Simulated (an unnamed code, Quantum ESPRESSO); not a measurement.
System: Rb2Te, space group Fm-3m.

```xyz
3
Lattice="-4.1305 0.0000 4.1305 0.0000 4.1305 4.1305 -4.1305 4.1305 0.0000" Properties=species:S:1:pos:R:3 pbc="T T T"
Rb   -6.1957    6.1957    6.1957
Rb   -2.0652    2.0652    2.0652
Te    0.0000    0.0000    0.0000
```

Method: DFT LDA, scalar-relativistic, plane waves, GBRV ultrasoft pseudopotentials (Quantum ESPRESSO 7.5). Settings: cutoff 40 Ry, 6×6×6 k-mesh, fixed occupations, acoustic sum rule “simple”.

Degenerate modes summed, no LO-TO term.

Q: Predict the infrared spectrum.

3 atoms give 6 optical modes at Γ; symmetry groups them and decides which can show, and 1 distinct line is stronger than 1 % of the strongest. The crystal has an inversion centre, so only odd (u) modes absorb infrared light. The strongest infrared line lies at 91 cm⁻¹ (T1u).

Lines of the infrared spectrum (strongest = 100):

| position (cm⁻¹) | lines merged | label | IR intensity, relative |
| --- | --- | --- | --- |
| 76 | 3 | T2g | 0.0 |
| 91 | 3 | T1u | 100 |

Measured cost of this study's runs, whether or not they are used above (LDA, Rb2Te, 3 atoms, k-mesh 6×6×6, cutoff 40 Ry), on shared hosts:

| program | run | hardware | wall time |
| --- | --- | --- | --- |
| Quantum ESPRESSO's pw.x | SCF | 4 MPI ranks of Arm Neoverse N1 | 15 s |
| Quantum ESPRESSO's ph.x | phonons by linear response | 4 MPI ranks of Arm Neoverse N1 | 6.8 min |
| Quantum ESPRESSO's dynmat.x | zone-centre modes, IR and Raman | 1 thread of Arm Neoverse N1 | 0.48 s |

Each time is that of one step. Some steps read the files of earlier runs, which need not all be listed here.

[Host names and launcher messages were left out of these logs when they were recorded.]

[Logs are printed without paths, hosts, clocks, repeated set-up lines and the standing remarks that a program may print on its own settings, such as how far it seeks lower states.]

[Hosts, paths, dates, database ids (printed as entryN), source tags and the programs' standing remarks are cut or masked in the printed files.]
